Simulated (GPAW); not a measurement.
Two runs on Ga2O3 (R-3c).

```cif
data_structure
_symmetry_space_group_name_H-M 'P 1'
_symmetry_Int_Tables_number 1
_cell_length_a 5.3317
_cell_length_b 5.3317
_cell_length_c 5.3317
_cell_angle_alpha 55.894
_cell_angle_beta 55.894
_cell_angle_gamma 55.894
_cell_volume 96.97
loop_
_atom_site_label
_atom_site_type_symbol
_atom_site_fract_x
_atom_site_fract_y
_atom_site_fract_z
_atom_site_occupancy
Ga1 Ga 0.85559 0.85559 0.85559 1
Ga2 Ga 0.64441 0.64441 0.64441 1
Ga3 Ga 0.14441 0.14441 0.14441 1
Ga4 Ga 0.35559 0.35559 0.35559 1
O5 O 0.75000 0.44683 0.05317 1
O6 O 0.44683 0.05317 0.75000 1
O7 O 0.05317 0.75000 0.44683 1
O8 O 0.25000 0.55317 0.94683 1
O9 O 0.94683 0.25000 0.55317 1
O10 O 0.55317 0.94683 0.25000 1
```

The cell and positions are those that the Materials Project relaxed with its own functionals (PBE, PBE+U or r2SCAN), kept fixed. This is not the form that Ga2O3 usually takes at ambient conditions.

The first (GPAW, G0W0 on PBE, PAW, 4×4×4 mesh, 157 bands, screening to 80 eV, Godby-Needs plasmon pole) moved the gap on the mesh from 2.85 eV to 4.70 eV.

**Question.** What gap does the second give (GPAW, G0W0 with rALDA vertex on PBE, PAW, 4×4×4 mesh, 73 bands, screening to 48 eV, Godby-Needs plasmon pole)?

4.87 eV, that is +0.17 eV from the first. 

These stock PAW sets were not made for GW; the filled d or f shell of Ga lies in the frozen core, which bears on start and correction.

In the G0W0 with rALDA vertex run levels were corrected at 2 k points alone, so a gap called «on the mesh» is the least over those, and an edge elsewhere would be missed.

Measured cost of this study's runs, whether or not they are used above (GPAW, PBE, Ga2O3, 10 atoms, k-mesh 4×4×4, cutoff 600 eV), all on 4 MPI ranks of Arm Neoverse V2, shared host:

| run | bands | screening cutoff | frequencies | wall time |
| --- | --- | --- | --- | --- |
| states at fixed density | 167 | – | – | 73 s |
| GW | 157 | 80 eV | plasmon pole | 12 min |
| GW | 73 | 48 eV | plasmon pole | 3.1 min |

Each time is that of one step. Some steps read the files of earlier runs, which need not all be listed here.

[Paths, hosts, dates, memory and timing lines, banners, echoed tables and standing remarks are left out of the program output.]

[Logs are printed without paths, hosts, clocks, repeated set-up lines and the standing remarks that a program may print on its own settings, such as how far it seeks lower states.]

[Runs of the session that timed out or met a known fault of the program may be left out.]

[Hosts, paths, dates, database ids (printed as entryN), source tags and the programs' standing remarks are cut or masked in the printed files.]
